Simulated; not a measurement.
# From r2SCAN to G0W0: BiPO4 (P2_1/m), part 2 of 3

How far does one-shot GW move the r2SCAN gap of BiPO4 (P2_1/m)?

r2SCAN, then G0W0 on it, plane waves, PAW. Known limits of the many-body steps: finite bands, screening cutoff and k mesh; no spin-orbit coupling in G0W0.

So far: The starting structure; Relaxation.

### 3. The r2SCAN band structure

Level of this step: DFT, r2SCAN, plane waves, PAW; PAW set soft_1.

Levels along a band path and on the mesh show where this functional puts the band edges.

input.yaml reads:

```yaml
crystal:
  lattice:
    - [4.709, 0.0, 0.0]
    - [0.0, 7.073, 0.0]
    - [-0.5294454425, 0.0, 4.8421409029]
  atoms:
    - { symbol: Bi, position: [0.1649166619, 0.75, 0.1375081822] }
    - { symbol: Bi, position: [0.8350833381, 0.25, 0.8624918178] }
    - { symbol: P, position: [0.3079813141, 0.25, 0.3742077107] }
    - { symbol: P, position: [0.6920186859, 0.75, 0.6257922893] }
    - { symbol: O, position: [0.2369304934, 0.25, 0.6770108465] }
    - { symbol: O, position: [0.7630695066, 0.75, 0.3229891535] }
    - { symbol: O, position: [0.365178234, 0.75, 0.6061505741] }
    - { symbol: O, position: [0.634821766, 0.25, 0.3938494259] }
    - { symbol: O, position: [0.1753072584, 0.4203437256, 0.2096047843] }
    - { symbol: O, position: [0.8246927416, 0.9203437256, 0.7903952157] }
    - { symbol: O, position: [0.8246927416, 0.5796562744, 0.7903952157] }
    - { symbol: O, position: [0.1753072584, 0.0796562744, 0.2096047843] }
kpoints:
  mp_grid: { grid: [6, 4, 6] }
  band_path:
    path:
      - [0.0, 0.0, 0.0]
      - [0.0, 0.5, 0.0]
      - [0.0, 0.5, 0.5]
      - [0.0, 0.0, 0.5]
      - [0.0, 0.0, 0.0]
      - [-0.5, 0.0, 0.5]
      - [-0.5, 0.5, 0.5]
      - [0.0, 0.5, 0.0]
      - [-0.5, 0.5, 0.0]
      - [-0.5, 0.0, 0.0]
      - [0.0, 0.0, 0.0]
    npoints: 10
hamiltonian:
  xc: r2scan
  pseudopotentials: { kind: paw, paw: { folder: soft_1 } }
scf:
  occupations: { method: fermi_dirac, width: 0.02 }
  n_extra_bands: 8
output:
  eigenvalues: true
  forces: true
  stress: true
  write_density: true
  write_potential: true
  elf: true
  volumetric_format: npy
```

Launch:

```console
> dft run input.yaml --threads 3 --pin off --max-ram 92160MiB --backend cuda --events-out ev --progress --plain --runs-dir out --devices 1 --max-vram 13GiB
```

Numbers of over 12 decimals in the logs are rounded to 6 here.

The log of the run:

```text
[...]
GPUs: using 1 of 1 available (devices: 1).
[...]
GPU FFT provider: cuFFT
GPU libraries: cuBLAS 13.8.2, cuFFT 12.4.0, cuSOLVER 12.3.4
Crystal: 12 atoms, lattice volume = 161.276 Å³
Basis set: ecut = 500 eV, 4095 PW (Γ), exchange–correlation on 144×216×144 points (64 copies of the dense FFT grid, shifted against one another)
Bands: 52, of which v1, the nominal top of the filled ones, is band 44 counted from 1 (43 counted from 0)
Symmetry: 4 space group operations
[...]
k-points: 60 of 144
[...]
GPU buffer pool allocated for 69984 grid points (all kernels)
[...]
SCF iter   1: F=—  HF=-30899.397767 eV  |F-HF|=—  |Δ(HF+E_count)|=         —  Δρ=9.27e-2  dr2=1.23e1  dr2_τ=1.80e0  ethr=3.10e-3  ⟨swp⟩=9.8  Hψ=14878  notcnv=0
[...]
SCF iter   9: F=-30897.955784 eV  HF=-30897.955784 eV  |F-HF|=3.16e-8  |Δ(HF+E_count)|=   4.87e-7  Δρ=7.17e-6  dr2=6.60e-8  dr2_τ=6.42e-9  ethr=1.14e-10  ⟨swp⟩=24.5  Hψ=28837  notcnv=0
SCF 1 converged in 9 iterations: F = -30897.955784 eV  dr2 = 6.60e-8
[...]
NSCF: frozen V_eff on 101 k-points
SCF converged after 9 iterations
Free energy (F): -30897.955784 eV
[...]
Internal energy: -30897.955784 eV  (E = F + TS)
E sigma→0 (E₀):  -30897.955784 eV
Fermi energy:    8.495051 eV
[...]
--- Forces (eV/Å), atoms counted from 1 ---
  atom   1  Bi    -0.00120932     0.00000000    -0.00204592
  atom   2  Bi     0.00120932     0.00000000     0.00204592
  atom   3  P     -0.00510492     0.00000000    -0.00109098
  atom   4  P      0.00510492     0.00000000     0.00109098
  atom   5  O      0.00085345     0.00000000     0.00406346
  atom   6  O     -0.00085345     0.00000000    -0.00406346
  atom   7  O      0.00034284     0.00000000     0.00144518
  atom   8  O     -0.00034284     0.00000000    -0.00144518
  atom   9  O      0.00066847    -0.00109542    -0.00098776
  atom  10  O     -0.00066847    -0.00109542     0.00098776
  atom  11  O     -0.00066847     0.00109542     0.00098776
  atom  12  O      0.00066847     0.00109542    -0.00098776
  max |Σ_I F_I| component: 2.17e-19 eV/Å
--- Stress (GPa, compression-positive) ---
        0.458909       0.000000      -0.341274
        0.000000       0.999496       0.000000
       -0.341274       0.000000       0.256818
  P = ⅓ Tr σ = 0.5717 GPa (5.717 kbar)
--- Band table (eV; the first three rows and the last of 60) ---
  k-point 0: bands = [... 40 lower, 5.0534, 5.0625, 5.1677, 5.5028, 11.7995, 12.2598, 12.8821, 13.0884, ... 4 higher]
  k-point 1: bands = [... 40 lower, 5.0973, 5.1493, 5.2921, 5.4845, 11.7640, 12.3110, 12.5810, 12.7149, ... 4 higher]
  k-point 2: bands = [... 40 lower, 5.3158, 5.4394, 5.5961, 5.6115, 11.2339, 11.7930, 12.3861, 12.4732, ... 4 higher]
  k-point 59: bands = [... 40 lower, 5.7406, 5.7406, 5.7843, 5.7843, 11.7373, 11.7373, 12.1166, 12.1166, ... 4 higher]
```

Wall time 19 s (1 × NVIDIA H100 80GB HBM3 (shared by 6 runs) with 3 threads of AMD EPYC 7R13 (Zen 3), shared host); peak memory 1.3 GiB.

Reading the cycles: dr2 is the Hartree energy of the density residual (eV), the measure of convergence; HF is the Harris–Foulkes estimate of the energy, which meets the free energy F at convergence.

This step gave:

```yaml
pressure: 0.5717 GPa
filled_bands: 44
gap: 4.503 eV
valence_top_at: k = (0.000, 0.450, 0.500)
conduction_bottom_at: B
least_direct_gap: 4.773 eV
```

Over mesh and path the gap is 4.503 eV, from k = (0.000, 0.450, 0.500) to k = (0.000, 0.000, 0.500). The least direct gap found is 4.773 eV, at k = (0.000, 0.000, 0.500). On the 6×4×6 mesh alone the same run gives 4.506 eV, so that mesh misses an edge of r2SCAN: 4.506 − 4.503 = +0.003 eV.

Electronic bands along the path, in eV, zero at the top of the highest nominally filled band:

```
  point  band 41  band 42  band 43  band 44  band 45  band 46  band 47  band 48
      Γ    -1.18    -1.18    -1.07    -0.74     5.56     6.02     6.64     6.85
halfway    -1.25    -1.13    -0.98    -0.68     5.68     6.03     6.21     6.65
      Z    -1.05    -1.05    -0.78    -0.78     5.81     5.81     6.06     6.06
halfway    -0.82    -0.82    -0.51    -0.51     5.58     5.58     6.20     6.20
      D    -0.64    -0.64     0.00     0.00     5.02     5.02     5.84     5.84
halfway    -0.69    -0.56    -0.23    -0.14     4.64     5.28     5.85     6.32
      B    -0.67    -0.53    -0.38    -0.27     4.50     5.29     5.98     6.24
halfway    -0.97    -0.93    -0.87    -0.73     5.37     5.81     6.26     6.31
      Γ    -1.18    -1.18    -1.07    -0.74     5.56     6.02     6.64     6.85
halfway    -0.93    -0.73    -0.61    -0.55     5.04     5.52     6.25     6.46
      A    -0.83    -0.83    -0.48    -0.31     5.45     5.72     6.01     6.26
halfway    -0.95    -0.64    -0.36    -0.36     5.51     5.74     5.91     6.20
      E    -0.50    -0.50    -0.45    -0.45     5.50     5.50     5.88     5.88
halfway    -0.79    -0.79    -0.36    -0.36     5.32     5.32     5.98     5.98
      Z    -1.05    -1.05    -0.78    -0.78     5.81     5.81     6.06     6.06
halfway    -0.94    -0.94    -0.47    -0.47     5.21     5.21     6.14     6.14
     C2    -0.87    -0.87    -0.17    -0.17     4.87     4.87     5.87     5.87
halfway    -0.79    -0.76    -0.45    -0.30     4.68     5.10     5.98     6.46
     Y2    -0.86    -0.56    -0.55    -0.51     4.56     5.19     6.26     6.64
halfway    -1.29    -0.95    -0.78    -0.62     5.05     5.46     6.50     6.62
      Γ    -1.18    -1.18    -1.07    -0.74     5.56     6.02     6.64     6.85
```

Valence density in the ac plane at fractional y = 0.250, with atoms of Bi and P and O within 0.2 Å of it. It is the smooth field of the valence electrons, not physical close to the nuclei.

Ten even steps from '_' (0.0 e/Å³) to '@' (7.7 e/Å³), each cell a mean:
```
..________________..--**##==
..________________..++@@@@**
..__..::::________..++%%##==
__..==##++::________::==--..
__..++@@**::________________
__..--++--..________________
____..::..____..::::..______
____________..::**##--______
____________..--%%@@==______
____________..::====..______
____________________________
____________________________
____________________________
____________________..::::..
```
Columns run along a (4.7 Å), rows up along c (4.9 Å). Atoms in or near the plane, at fractional coordinates: Bi at (0.84, 0.86), P at (0.31, 0.37), O at (0.24, 0.68), O at (0.63, 0.39).

ELF in the ac plane at fractional y = 0.250, with atoms of Bi and P and O within 0.2 Å of it. It is the smooth field of the valence electrons, not physical close to the nuclei.

Ten even steps from '_' (0.00) to '@' (0.84), each cell a mean:
```
==::____..____..++**==::::--
==::--**##++....++**::::::::
--==%%@@@@@@==..==++--::::--
--##@@##%%@@++__::====--==--
==%%##--##%%==__..::------::
==%%%%%%@@##::::==++==::....
::**%%@@%%++==**%%@@@@**::__
__--++==::..##@@****@@%%--__
__::::____..%%@@++++@@%%--__
__::::..__..##@@%%@@@@##..__
__..::::::::==##%%%%**::____
__....::::::..------........
..______..______..::--====--
--..____________--++**++++++
```
Columns run along a (4.7 Å), rows up along c (4.9 Å). Atoms in or near the plane, at fractional coordinates: Bi at (0.84, 0.86), P at (0.31, 0.37), O at (0.24, 0.68), O at (0.63, 0.39).

### 4. One-shot GW

G0W0 replaces the xc potential by a self-energy built once from the orbitals of the start. Levels are corrected in the window of bands that the input names, at points of the mesh.

This step: G0W0 on r2SCAN, plane waves, PAW; PAW set soft_1.

input.yaml, the sections that differ from step 3:

```yaml
kpoints:
  mp_grid: { grid: [4, 2, 4] }
scf:
  occupations: { method: fixed }
gw:
  n_empty_bands: 884
  ecut_chi: 180.0
  qp_bands: [v4, c4]
  qp_kpoints: band_edges
  screening: { model: contour_deformation }
# crystal, hamiltonian: as in step 3
# output: removed
```

The log of the run:

```text
GPUs: using 1 of 1 available (devices: 1).
[...]
GPU FFT provider: cuFFT
GPU libraries: cuBLAS 13.8.2, cuFFT 12.4.0, cuSOLVER 12.3.4
Crystal: 12 atoms, lattice volume = 161.276 Å³
Basis set: ecut = 500 eV, 4095 PW (Γ), exchange–correlation on 144×216×144 points (64 copies of the dense FFT grid, shifted against one another)
Bands: 56, of which v1, the nominal top of the filled ones, is band 44 counted from 1 (43 counted from 0)
Symmetry: 4 space group operations
[...]
k-points: 20 of 32
[...]
GPU buffer pool allocated for 69984 grid points (all kernels)
[...]
SCF iter   1: F=—  HF=-30899.381876 eV  |F-HF|=—  |Δ(HF+E_count)|=         —  Δρ=9.26e-2  dr2=1.23e1  dr2_τ=1.80e0  ethr=3.10e-3  ⟨swp⟩=5.0  Hψ=4442  notcnv=0  defer=161
[...]
SCF iter   9: F=-30897.932226 eV  HF=-30897.932226 eV  |F-HF|=6.73e-8  |Δ(HF+E_count)|=   1.68e-7  Δρ=9.05e-6  dr2=9.80e-8  dr2_τ=1.07e-8  ethr=1.14e-10  ⟨swp⟩=15.8  Hψ=5780  notcnv=0
SCF 1 converged in 9 iterations: F = -30897.932226 eV  dr2 = 9.80e-8
[...]
NSCF: frozen V_eff on 20 k-points, pencils in batches of 32, up to order 224
the band table was solved once the SCF had ended and its energy, with any forces and stress, was formed, with the checks that follow a solve (4966 applications of the Hamiltonian). They found nothing against the state; the energy, forces and stress were not computed again (output.eigenvalues in the input reference)
[...]
G₀W₀ screening: q 1/20
[... further progress lines ...]
[...]
SCF converged after 9 iterations
Free energy (F): -30897.932226 eV
[...]
Internal energy: -30897.932226 eV  (E = F + TS)
E sigma→0 (E₀):  -30897.932226 eV
Fermi energy:    6.237517 eV
[...]
--- Band table (eV; the first three rows and the last of 20) ---
  k-point 0: bands = [... 40 lower, 5.0566, 5.0656, 5.1715, 5.5055, 11.7988, 12.2590, 12.8835, 13.0881, ... 8 higher]
  k-point 1: bands = [... 40 lower, 5.2678, 5.3094, 5.3732, 5.5077, 11.6033, 12.0429, 12.4957, 12.5515, ... 8 higher]
  k-point 2: bands = [... 40 lower, 5.5731, 5.7129, 5.8545, 5.9699, 10.7409, 11.5256, 12.2233, 12.4785, ... 8 higher]
  k-point 19: bands = [... 40 lower, 5.7435, 5.7435, 5.7878, 5.7878, 11.7381, 11.7381, 12.1166, 12.1166, ... 8 higher]
--- G₀W₀: contour deformation, 6 samples at zero and on the imaginary axis and 1 off it, 32 q-points, 884 empty bands' worth ---
  eigenvalues of the whole cell's RPA ε∞ on this k-mesh (on a slab, of 1 + 4πα/V) = 3.3580, 3.6467, 3.7702; static W/v taken at q = 0 is 0.278332
  gw.qp_kpoints: band_edges: 15 of 20 stored k-points solved, in 1 pass; an edge of the gap read off the rows below is read off those points alone
    valence top: of the k-points left out ik 4 came nearest to being solved in a further pass, in band 44 (counted from 1, as in the quasiparticle table): it holds the edge there only if its correction is more favourable than any solved in that band by at least 0.506 eV; those differ by 0.122 eV
    conduction bottom: of the k-points left out ik 6 came nearest to being solved in a further pass, in band 45 (counted from 1, as in the quasiparticle table): it holds the edge there only if its correction is more favourable than any solved in that band by at least 0.546 eV; those differ by 0.169 eV
    ik  band        ε_KS         Σx   Σc(E_QP)       V_xc       Z   E_QP_lin       E_QP  E_QP is
     2    41      5.5731   -26.4100     4.5197   -21.0152  0.7701     4.6882     4.6980  root
     2    42      5.7129   -26.7011     4.4823   -21.3821  0.7718     4.8677     4.8762  root
     2    43      5.8545   -25.0149     3.0293   -21.2446  0.7877     5.1081     5.1136  root
     2    44      5.9699   -24.8740     3.0526   -21.0663  0.7874     5.2090     5.2148  root
     2    45     10.7409    -9.8417    -3.6219   -14.0494  0.8415    11.3292    11.3268  root
     2    46     11.5256   -10.3864    -3.7187   -14.7899  0.8337    12.2140    12.2103  root
     2    47     12.2233   -10.6954    -3.7482   -15.1739  0.8288    12.9580    12.9535  root
     2    48     12.4785   -10.5919    -3.9790   -15.3733  0.8244    13.2869    13.2809  root
     3    41      5.1932   -25.8436     4.5060   -20.4218  0.7685     4.2661     4.2774  root
     3    42      5.1932   -25.8436     4.5060   -20.4218  0.7685     4.2661     4.2774  root
     3    43      5.4634   -25.6690     3.6930   -21.1860  0.7795     4.6663     4.6734  root
     3    44      5.4634   -25.6690     3.6930   -21.1860  0.7795     4.6663     4.6734  root
     3    45     12.0434   -10.1382    -3.8794   -14.7339  0.8318    12.7640    12.7597  root
     3    46     12.0434   -10.1382    -3.8794   -14.7339  0.8318    12.7640    12.7597  root
     3    47     12.2998   -11.6450    -3.8372   -16.3062  0.8255    13.1296    13.1237  root
     3    48     12.2998   -11.6450    -3.8372   -16.3062  0.8255    13.1296    13.1237  root
     5    41      5.6051   -26.4316     4.4344   -21.1561  0.7716     4.7553     4.7641  root
     5    42      5.6051   -26.4316     4.4344   -21.1561  0.7716     4.7553     4.7641  root
     5    43      6.2375   -25.0519     2.9273   -21.3904  0.7908     5.4981     5.5032  root
     5    44      6.2375   -25.0519     2.9273   -21.3904  0.7908     5.4981     5.5032  root
     5    45     11.2539   -10.8570    -3.6262   -15.1699  0.8343    11.9440    11.9405  root
     5    46     11.2539   -10.8570    -3.6262   -15.1699  0.8343    11.9440    11.9405  root
     5    47     12.0793   -10.3299    -3.9200   -14.9708  0.8331    12.8045    12.8001  root
     5    48     12.0793   -10.3299    -3.9200   -14.9708  0.8331    12.8045    12.8001  root
     8    41      5.5922   -25.0187     3.1944   -21.0558  0.7844     4.8174     4.8238  root
     8    42      5.6171   -26.3974     4.4941   -21.0372  0.7694     4.7415     4.7512  root
     8    43      5.8200   -24.9337     3.1322   -21.0331  0.7862     5.0455     5.0516  root
     8    44      5.8204   -26.7054     4.4813   -21.3874  0.7716     4.9752     4.9838  root
     8    45     11.4239   -10.8662    -3.6109   -15.1614  0.8335    12.1117    12.1082  root
     8    46     11.5458   -10.6256    -3.7199   -15.0645  0.8319    12.2688    12.2647  root
     8    47     12.2634   -10.6568    -3.7515   -15.1427  0.8288    13.0023    12.9978  root
     8    48     12.2668   -10.8944    -3.7974   -15.4764  0.8248    13.0569    13.0513  root
     9    41      5.3100   -25.0082     3.4316   -20.7693  0.7818     4.4954     4.5028  root
     9    42      5.5101   -26.3145     4.4081   -21.0727  0.7694     4.6676     4.6764  root
     9    43      5.6285   -25.1884     3.4252   -20.9807  0.7828     4.8393     4.8460  root
     9    44      5.6923   -26.4505     4.4750   -21.1281  0.7698     4.8358     4.8449  root
     9    45     11.2780   -10.4487    -3.7160   -14.8501  0.8350    11.9670    11.9634  root
     9    46     11.7529   -10.9799    -3.7072   -15.4381  0.8288    12.5085    12.5039  root
     9    47     12.4852   -11.2455    -3.8863   -15.9265  0.8242    13.2857    13.2800  root
     9    48     12.6977   -11.4372    -3.7503   -15.9998  0.8220    13.5160    13.5100  root
[...]
18    45     11.3954   -10.9167    -3.6405   -15.2758  0.8319    12.1181    12.1141  root
    18    46     11.3954   -10.9167    -3.6405   -15.2758  0.8319    12.1181    12.1141  root
    18    47     12.0837   -10.7619    -3.9002   -15.4167  0.8308    12.8432    12.8384  root
    18    48     12.0837   -10.7619    -3.9002   -15.4167  0.8308    12.8432    12.8384  root
    19    41      5.7435   -26.4408     4.3829   -21.2144  0.7722     4.8912     4.9000  root
    19    42      5.7435   -26.4408     4.3829   -21.2144  0.7722     4.8912     4.9000  root
    19    43      5.7878   -25.2093     3.2169   -21.2057  0.7868     4.9946     5.0011  root
    19    44      5.7878   -25.2093     3.2169   -21.2057  0.7868     4.9946     5.0011  root
    19    45     11.7381   -10.7503    -3.6932   -15.1724  0.8310    12.4713    12.4670  root
    19    46     11.7381   -10.7503    -3.6932   -15.1724  0.8310    12.4713    12.4670  root
    19    47     12.1166   -11.2791    -3.8121   -15.8897  0.8260    12.9208    12.9152  root
    19    48     12.1166   -11.2791    -3.8121   -15.8897  0.8260    12.9208    12.9152  root
```

The job ended after 2 min (1 × NVIDIA H100 80GB HBM3 (shared by 6 runs) with 3 threads; peak memory 4.6 GiB; 3.5 min of CPU time).

This step gave:

```yaml
bands_summed: 928
rpa_eps_infinity_on_this_mesh_eigenvalues: 3.358, 3.647, 3.770
plane_waves_in_the_screening_matrix: 883
q_points_in_the_mesh: 32
g0w0_gap_over_the_corrected_points: 5.824 eV
k_of_the_valence_top: 0, -0.5, -0.5
k_of_the_conduction_bottom: 0, 0, -0.5
starting_gap_on_the_mesh: 4.503 eV
z_at_the_valence_top: 0.7908
z_at_the_conduction_bottom: 0.8415
least_direct_g0w0_gap_over_the_corrected_points: 6.112 eV
```

Over 15 of 20 irreducible mesh points the G0W0 gap is 5.824 eV, from k = (0.000, -0.500, -0.500) to k = (0.000, 0.000, -0.500). The r2SCAN gap of this run on the mesh is 4.503 eV. The two states that bound the G0W0 gap lie that far apart at the start, so the correction of the gap is 5.824 − 4.503 = +1.321 eV. The start of this run differs from the step before in mesh (6×4×6 and 4×2×4).

Labels follow the order of the start: v1 is the top filled band, c1 the lowest empty one; levels that stay degenerate share a row, the window can cut a multiplet, doubted levels are not marked in this list, bands outside the window were not corrected, and the list may be a part of the corrected levels. Levels before and after the correction, in eV, zero at the valence-band top of each column:

|  | conduction bottom | valence top |
| --- | --- | --- |
| Kohn-Sham | 4.50 | 0.00 |
| G0W0 | 5.82 | 0.00 |

```csv
,level,occupation,energy (eV)
Kohn-Sham,(0 0 -0.5) v3,2,-0.525
Kohn-Sham,(0 0 -0.5) v2,2,-0.383
Kohn-Sham,(0 0 -0.5) v1,2,-0.268
Kohn-Sham,(0 0 -0.5) c1,0,4.503
Kohn-Sham,(0 0 -0.5) c2,0,5.288
Kohn-Sham,(0 0 -0.5) c3,0,5.986
Kohn-Sham,(0 -0.5 -0.5) v3,2,-0.632
Kohn-Sham,(0 -0.5 -0.5) v2-v1,2,0.000
Kohn-Sham,(0 -0.5 -0.5) c1-c2,0,5.016
Kohn-Sham,(0 -0.5 -0.5) c3,0,5.842
G0W0,(0 0 -0.5) v3,2,-0.627
G0W0,(0 0 -0.5) v2,2,-0.390
G0W0,(0 0 -0.5) v1,2,-0.288
G0W0,(0 0 -0.5) c1,0,5.824
G0W0,(0 0 -0.5) c2,0,6.707
G0W0,(0 0 -0.5) c3,0,7.450
G0W0,(0 -0.5 -0.5) v3,2,-0.739
G0W0,(0 -0.5 -0.5) v2-v1,2,0.000
G0W0,(0 -0.5 -0.5) c1-c2,0,6.437
G0W0,(0 -0.5 -0.5) c3,0,7.297
```

The parts of the quasiparticle energy for the two states that bound the G0W0 gap, in eV on the run's own scale (QP = start + Σx + Σc − Vxc, with Σc at the quasiparticle energy):

| edge | k | band | start | Σx | Σc | Vxc | Z | QP |
| --- | --- | --- | --- | --- | --- | --- | --- | --- |
| valence top | (0.000, -0.500, -0.500) | 43 | 6.237 | −25.052 | 2.927 | −21.390 | 0.791 | 5.503 |
| conduction bottom | (0.000, 0.000, -0.500) | 45 | 10.741 | −9.842 | −3.622 | −14.049 | 0.842 | 11.327 |

(Part 2 of 3 ends here.)

[Paths, hosts, dates, memory and timing lines, banners, echoed tables and standing remarks are left out of the program output.]

[Logs are printed without paths, hosts, clocks, repeated set-up lines and the standing remarks that a program may print on its own settings, such as how far it seeks lower states.]

[Runs of the session that timed out or met a known fault of the program may be left out.]

[Cells called generated may have been cut or substituted from an entry of the Crystallography Open Database or the Materials Project.]

[Hosts, paths, dates, database ids (printed as entryN), source tags and the programs' standing remarks are cut or masked in the printed files.]

[Where an RPA ε∞ is given, it is that of the G0W0 mesh and is not shown converged in it. Names of k-points follow the symmetry that the program found, which can be lower than the space group named. Band edges on a path are those of the sampled points; other points can move an edge, and change direct to indirect where valleys lie close.]

[Hybrid gaps are those of their k-mesh and are not shown converged in it.]
